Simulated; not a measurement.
## Lattice dynamics of TiO2 (Anatase, I4_1/amd)

Wanted: phonon frequencies of TiO2 (Anatase, I4_1/amd) and what follows from them.

Program: an electronic-structure code. Level of theory: DFT PBEsol, scalar-relativistic, plane waves, PAW. Results are calculated unless marked as measured.

Experimental background.

For TiO2, anatase (single crystal, quoted from earlier work), “Preparation of hydrogen, fluorine and chlorine doped and co-doped titanium dioxide photocatalysts: a theoretical and experimental approach” (2021, pmc:7952686) quotes earlier work: lattice constant a (a = b, tetragonal cell) 3.782 Å [literature value quoted in the paper's theory part]; lattice constant c (c, tetragonal cell) 9.502 Å [literature value quoted in the paper's theory part].

“Olive Leaves as Biotemplates for Enhanced Solar-Light Harvesting by a Titania-Based Solid” (2020, pmc:7353264) reports for TiO2, anatase, by diffuse reflectance UV-Vis (commercial anatase powder, 20 nm crystallites): band gap (optical gap from modified Kubelka-Munk plot, exponent 1/2 (indirect)) 3.22 eV [commercial anatase powder, 20 nm crystallites; Tauc-type extrapolated optical gap …].

For TiO2, anatase (natural fine-grained interstitial aggregate, Nb-bearing), “Challenges to rutile-based geoscientific tools: low-temperature polymorphic TiO2 transformations and corresponding reactive pathways” (2020, pmc:7198570) gives, by confocal Raman microscopy, 532 nm: Raman mode (B1g, Ti-O antisymmetric bending) 393 cm⁻¹ [natural fine-grained anatase aggregate in rock, with trace elements; band-fitted …]; Raman mode (A1g + B1g, unresolved band) 516 cm⁻¹ [unresolved A1g + B1g band, two modes in one value; natural fine-grained anatase aggregate …].

Report form: the programs' logs are mostly left out.

## (1) The starting structure

The structure is tetragonal, space group I4_1/amd (No. 141). The conventional cell has a = 3.784 Å, b = 3.784 Å, c = 9.515 Å, α = 90.00°, β = 90.00°, γ = 90.00°. Ti has 6 O at 1.93 to 1.98 Å nearest. Nearest to O lie 3 Ti at 1.93 to 1.98 Å. Farther neighbours and most contacts between anions are not listed.

## (2) Bringing the structure to rest

The cell and atoms are relaxed, since residual forces and stress would shift the frequencies.

Input file input.yaml:

```yaml
crystal:
  lattice:
    - [-1.8921, 1.8921, 4.7573]
    - [1.8921, -1.8921, 4.7573]
    - [1.8921, 1.8921, -4.7573]
  atoms:
    - { symbol: Ti, position: [0.0, 0.0, 0.0] }
    - { symbol: Ti, position: [0.75, 0.25, 0.5] }
    - { symbol: O, position: [0.2081, 0.2081, 0.0] }
    - { symbol: O, position: [0.9581, 0.4581, 0.5] }
    - { symbol: O, position: [0.5419, 0.0419, 0.5] }
    - { symbol: O, position: [0.7919, 0.7919, 0.0] }
kpoints:
  mp_grid: { grid: [10, 10, 10] }
hamiltonian:
  xc: pbesol
scf:
  occupations: { method: gaussian, width: 0.02 }
output:
  forces: true
  stress: true
  eigenvalues: true
  write_density: true
  write_potential: true
  elf: true
  volumetric_format: npy
relax:
  adjacent_minimum: "off"
  f_tol: 0.005
  max_steps: 80
  cell: { stress_tol: 0.05 }
```

Launch:

```console
$ dft run input.yaml --threads 4 --pin off --max-ram 14336MiB --backend cpu --events-out ev --progress --plain --runs-dir out
```

Elapsed: 23 s, on 4 threads of Arm Neoverse V2, shared host; peak memory 0.52 GiB.

The steps of the relaxation:

```
step  energy less that of the first step (eV)  largest force component (eV/Å)  pressure (GPa)  volume (Å³)
   1                                   0.0000                          0.0092           -1.06        68.13
   2                                  -0.0022                          0.0056           -0.32        67.92
   3                                  -0.0031                          0.0058            0.10        67.82
   4                                  -0.0031                          0.0009            0.09        67.84
   5                                  -0.0030                          0.0000            0.00        67.87
  6*                                  -0.0019                          0.0001           -0.03        67.87
   7                                  -0.0019                          0.0001            0.00        67.87
  8*                                  -0.0019                          0.0001            0.00        67.87
```

Relaxation steps marked * repeat the geometry before them on a plane-wave basis chosen anew for their cell, so energy and pressure can jump there.

The run keeps the 16 symmetry operations that it works with, so distortions that break them were not tested.

```
conventional cell, symmetrised  before  after  change
                         a (Å)   3.784  3.770  -0.4 %
                         b (Å)   3.784  3.770  -0.4 %
                         c (Å)   9.515  9.552  +0.4 %
              volume (Å³/atom)   11.35  11.31  -0.4 %
```

Final coordinates:

```xyz
6
Lattice="-1.8849 1.8849 4.7759 1.8849 -1.8849 4.7759 1.8849 1.8849 -4.7759" Properties=species:S:1:pos:R:3 pbc="T T T"
Ti    0.0000    0.0000    0.0000
Ti    0.0000    1.8849    2.3879
O     0.0000    0.0000    1.9822
O     0.0000    1.8849    4.3702
O     0.0000    1.8849    0.4057
O     0.0000    0.0000    7.5695
```

Numbers from this step:

* pressure: -9.19e-6 GPa
* gap on the k-mesh: 2.122 eV
* volume per atom: 11.31 Å³
* direct gap on mesh: 2.443 eV

ELF in the ac plane of the conventional cell at fractional y = 0.000, with atoms of Ti and O within 0.2 Å of it. It is the smooth field of the valence electrons, not physical close to the nuclei.

Values, 24 rows by 14 columns, each cell a mean:
```
0.33 0.48 0.47 0.25 0.61 0.78 0.58 0.44 0.70 0.78 0.41 0.32 0.54 0.43
0.49 0.38 0.21 0.20 0.61 0.77 0.66 0.57 0.71 0.75 0.42 0.15 0.28 0.44
0.43 0.38 0.25 0.15 0.33 0.56 0.67 0.69 0.64 0.48 0.22 0.18 0.31 0.41
0.73 0.74 0.64 0.31 0.13 0.21 0.33 0.35 0.27 0.16 0.16 0.47 0.69 0.74
0.44 0.69 0.77 0.44 0.21 0.40 0.51 0.53 0.50 0.31 0.22 0.64 0.77 0.57
0.61 0.74 0.74 0.35 0.38 0.56 0.29 0.17 0.45 0.55 0.26 0.55 0.79 0.70
0.79 0.75 0.56 0.19 0.35 0.60 0.45 0.33 0.52 0.54 0.20 0.32 0.67 0.78
0.50 0.40 0.22 0.07 0.13 0.33 0.47 0.49 0.42 0.26 0.08 0.11 0.29 0.46
0.10 0.08 0.07 0.14 0.28 0.38 0.43 0.43 0.42 0.35 0.22 0.09 0.06 0.08
0.01 0.03 0.15 0.43 0.67 0.76 0.75 0.74 0.77 0.74 0.59 0.29 0.08 0.02
0.01 0.04 0.21 0.57 0.77 0.78 0.57 0.44 0.69 0.81 0.71 0.41 0.12 0.02
0.01 0.03 0.15 0.50 0.75 0.80 0.69 0.60 0.74 0.80 0.67 0.34 0.08 0.01
0.01 0.01 0.06 0.26 0.56 0.72 0.78 0.79 0.76 0.67 0.44 0.16 0.03 0.01
0.01 0.01 0.02 0.07 0.22 0.37 0.48 0.51 0.45 0.32 0.14 0.04 0.01 0.01
0.02 0.02 0.01 0.01 0.03 0.06 0.09 0.10 0.08 0.05 0.02 0.01 0.02 0.02
0.23 0.19 0.12 0.04 0.02 0.01 0.01 0.01 0.01 0.01 0.02 0.08 0.16 0.22
0.66 0.61 0.48 0.25 0.07 0.02 0.01 0.01 0.01 0.03 0.13 0.36 0.54 0.64
0.77 0.80 0.76 0.56 0.23 0.05 0.01 0.01 0.02 0.10 0.38 0.66 0.78 0.78
0.45 0.69 0.80 0.70 0.39 0.10 0.01 0.01 0.03 0.19 0.54 0.77 0.78 0.58
0.58 0.73 0.80 0.69 0.39 0.11 0.02 0.01 0.04 0.20 0.54 0.76 0.79 0.67
0.69 0.67 0.62 0.45 0.21 0.06 0.03 0.02 0.03 0.09 0.31 0.54 0.65 0.68
0.35 0.31 0.21 0.11 0.08 0.13 0.20 0.23 0.16 0.09 0.07 0.15 0.27 0.35
0.53 0.54 0.39 0.12 0.19 0.47 0.64 0.67 0.59 0.36 0.10 0.22 0.47 0.53
0.16 0.47 0.59 0.24 0.42 0.75 0.79 0.79 0.80 0.67 0.25 0.40 0.59 0.30
```
Columns run along a (3.8 Å), rows up along c (9.6 Å), edges of the conventional cell, whose origin can differ from the input's. Atoms in or near the plane, at fractional coordinates: Ti at (0.00, 0.00), Ti at (0.50, 0.75), O at (0.00, 0.21), O at (0.50, 0.96), O at (0.50, 0.54), O at (0.00, 0.79).

Valence density in the ac plane of the conventional cell at fractional y = 0.000, with atoms of Ti and O within 0.2 Å of it. It is the smooth field of the valence electrons, not physical close to the nuclei.

Ten even steps from '0' (0.02 × 1e0 e/Å³) to '9' (9.54 × 1e0 e/Å³), each cell a mean:
```
86201367520147
21000255410012
00000011100000
32100000000012
75200245310136
53101599730124
11001478620001
00000122100000
00000000000000
00000123200000
00000367520000
00000245310000
00000011000000
00000000000000
00000000000000
00000000000000
00000000000000
32000000000012
74100000000036
54100000000025
11000000000001
00000000000000
53100000000024
97300122100159
```
Columns run along a (3.8 Å), rows up along c (9.6 Å), edges of the conventional cell, whose origin can differ from the input's. Atoms in or near the plane, at fractional coordinates: Ti at (0.00, 0.00), Ti at (0.50, 0.75), O at (0.00, 0.21), O at (0.50, 0.96), O at (0.50, 0.54), O at (0.00, 0.79).

Electrostatic potential energy in the ac plane of the conventional cell at fractional y = 0.000, with atoms of Ti and O within 0.2 Å of it. With pseudopotentials it is smooth inside the atoms' cores, unlike the true potential.

Ten even steps from '0' (-37 eV) to '9' (15 eV), each cell a mean:
```
11256200047421
33577300158643
77888765688887
24788765678863
00475321246720
02573110125731
67874211125887
99986433357899
99998877789999
99999632479999
99998200149999
99998410269999
99999876799999
99999999999999
99999999999999
99999999999999
99999999999999
35899999999974
01599999999830
01599999999841
56899999999976
56789999998876
12468999998532
01257643577311
```
Columns run along a (3.8 Å; values clipped at the 3rd and 97th percentile), rows up along c (9.6 Å), edges of the conventional cell, whose origin can differ from the input's. Atoms in or near the plane, at fractional coordinates: Ti at (0.00, 0.00), Ti at (0.50, 0.75), O at (0.00, 0.21), O at (0.50, 0.96), O at (0.50, 0.54), O at (0.00, 0.79).

In this step the volume went from 11.35 to 11.31 Å³/atom.

## (3) Tight relaxation

Phonons need a cell at rest on their own settings, so the relaxation is repeated with tight tolerances on forces and stress, using the mesh and the filling of the phonon run that follows.

Input file input.yaml:

```yaml
crystal:
  lattice:
    - [-1.884891629, 1.884891629, 4.7758664463]
    - [1.884891629, -1.884891629, 4.7758664463]
    - [1.884891629, 1.884891629, -4.7758664463]
  atoms:
    - { symbol: Ti, position: [0.0, 0.0, 0.0] }
    - { symbol: Ti, position: [0.75, 0.25, 0.5] }
    - { symbol: O, position: [0.207527598, 0.207527598, 0.0] }
    - { symbol: O, position: [0.957527598, 0.457527598, 0.5] }
    - { symbol: O, position: [0.542472402, 0.042472402, 0.5] }
    - { symbol: O, position: [0.792472402, 0.792472402, 0.0] }
kpoints:
  mp_grid: { grid: [10, 10, 10] }
hamiltonian:
  xc: pbesol
scf:
  occupations: { method: fixed }
output:
  forces: true
  stress: true
  eigenvalues: true
relax:
  adjacent_minimum: "off"
  f_tol: 0.001
  max_steps: 60
  cell: { stress_tol: 0.01 }
```

It took 5.4 s on 4 threads; peak memory 0.48 GiB.

Little changed from the start: no atom moved by 0.005 Å and no cell edge by 0.1 %.

Numbers from this step:

| Quantity | Value |
| --- | --- |
| pressure | -2.29e-5 GPa |

The largest force component left is 0.095 meV/Å and the pressure is 0.000 GPa, within the tolerances set. The cell now holds 11.31 Å³/atom.

## (4) Modes at Γ

The zone centre is the only wavevector solved here; it holds the modes that light can see, as far as symmetry allows. No field response is asked.

Edit input.yaml of step 3 so:

```diff
@@ -19,9 +19,4 @@
 output:
-  forces: true
-  stress: true
   eigenvalues: true
-relax:
-  adjacent_minimum: "off"
-  f_tol: 0.001
-  max_steps: 60
-  cell: { stress_tol: 0.01 }
+phonons:
+  method: dfpt
```

It took 63 s on 4 threads; peak memory 1.4 GiB.

This step gave:

| Property | Result |
| --- | --- |
| sum-rule residual before enforcement | 4.15e-5 eV/Å² |
| point group | 4/mmm |
| highest optical mode at the zone centre (no LO-TO term) | 618.2 cm⁻¹ |
| lowest optical zone-centre mode | 133.6 cm⁻¹ |

Without the LO-TO term. Patterns of degenerate modes are one choice out of their space. Modes at Γ, with each element's share of the kinetic energy:

```
mode  frequency (cm⁻¹)  symmetry  Ti %  O %
   1               0.0  acoustic    60   40
   2               0.0  acoustic    60   40
   3               0.0  acoustic    60   40
   4             133.6        Eg    99    1
   5             133.6        Eg    99    1
   6             169.0        Eg     0  100
   7             169.0        Eg     0  100
   8             227.5        Eu    38   62
   9             227.5        Eu    38   62
  10             328.2       A2u    40   60
  11             372.9       B1g    99    1
  12             417.9        Eu     2   98
  13             417.9        Eu     2   98
  14             489.8       B1g     1   99
  15             511.9       A1g     0  100
  16             537.3       B2u     0  100
  17             618.2        Eg     0  100
  18             618.2        Eg     0  100
```

Displacements in mode 5 (133.6 cm⁻¹), the largest set to 1:
```
Ti1  0.14  1.00  0.00
Ti2 -0.14 -1.00  0.00
O3   0.02 -0.08  0.00
O4   0.01 -0.12  0.00
O5  -0.02  0.08  0.00
O6  -0.01  0.12  0.00
```

Displacements in mode 17 (618.2 cm⁻¹), the largest set to 1:
```
Ti1  0.00  0.03  0.00
Ti2  0.00 -0.03  0.00
O3   0.00  1.00  0.00
O4   0.00  0.13  0.00
O5   0.00 -1.00  0.00
O6   0.00 -0.13  0.00
```

Before it was imposed, the acoustic sum rule was missed by 4.2e-5 eV/Å². Small misses are needed for a sound result but don't prove that mesh and cutoff are converged. The lowest optical mode is real, 134 cm⁻¹.

## (5) What came out

| Property | Result |
| --- | --- |
| space group after relaxation (within 0.01 Å) | I4_1/amd |
| volume per atom | 11.3 Å³ |
| gap on the k-mesh | 2.12 eV |
| highest optical mode at the zone centre (no LO-TO term) | 618 cm⁻¹ |
| lowest optical zone-centre mode | 134 cm⁻¹ |
| imaginary modes at Γ (the only wavevector solved) | none |

In words: The structure is stable against zone-centre distortions, since no mode there is imaginary; other wavevectors were not solved, so zone-boundary instabilities are untested. Without the field, the optical modes at Γ span 134 to 618 cm⁻¹. No dispersion was computed. The highest mode in this list at Γ, 618.2 cm⁻¹, is mostly motion of O (100 % of the kinetic energy). These are harmonic frequencies at zero temperature: anharmonic shifts, linewidths and thermal expansion are left out.

Calculation against experiment:

| quantity | measured | PBEsol, PAW |
| --- | --- | --- |
| lattice constant a (Å) | 3.782 | 3.770 (-0.3 %) |
| lattice constant c (Å) | 9.502 | 9.552 (+0.5 %) |
| band gap (gap on the k-mesh) (eV) | 3.22 | 2.12 (-1.10 eV) |
| Raman mode, B1g, Ti-O antisymmetric … (cm⁻¹) | 393 | 373 (-5.1 %) |
| Raman mode, A1g + B1g, unresolved band (cm⁻¹) | 516 | 512 (-0.8 %) |

Measured values from pmc:7952686 (2021), pmc:7353264 (2020) and pmc:7198570 (2020).

**Verdict.** The lattice constant a is off by -0.3 %: good agreement. The lattice constant c is off by +0.5 %: good agreement. The band gap is off by -1.10 eV. Local and semilocal functionals usually give gaps below the measured ones. The computed gap is read on a k-mesh, which can miss the band edges. An optical gap can lie under the band gap by the exciton's binding. Zero-point and thermal motion shift the measured gap. The Raman mode is off by -5.1 %: fair agreement. The Raman mode is off by -0.8 %: good agreement. The grades are ours: good and fair within 0.7 and 1.5 % for the lattice constant a, 0.8 and 2 % for the lattice constant c and 3 and 7 % for the Raman mode. 2 further measured lines are left out: they lack a usable label, or no computed mode of their label or degeneracy could be paired (by label, or within 15 % without labels). For lattice constants and Raman mode the calculation has a static lattice, without zero-point motion or thermal expansion.

[Logs are printed without paths, hosts, clocks, repeated set-up lines and the standing remarks that a program may print on its own settings, such as how far it seeks lower states.]

[Hosts, paths, dates, database ids (printed as entryN), source tags and the programs' standing remarks are cut or masked in the printed files.]
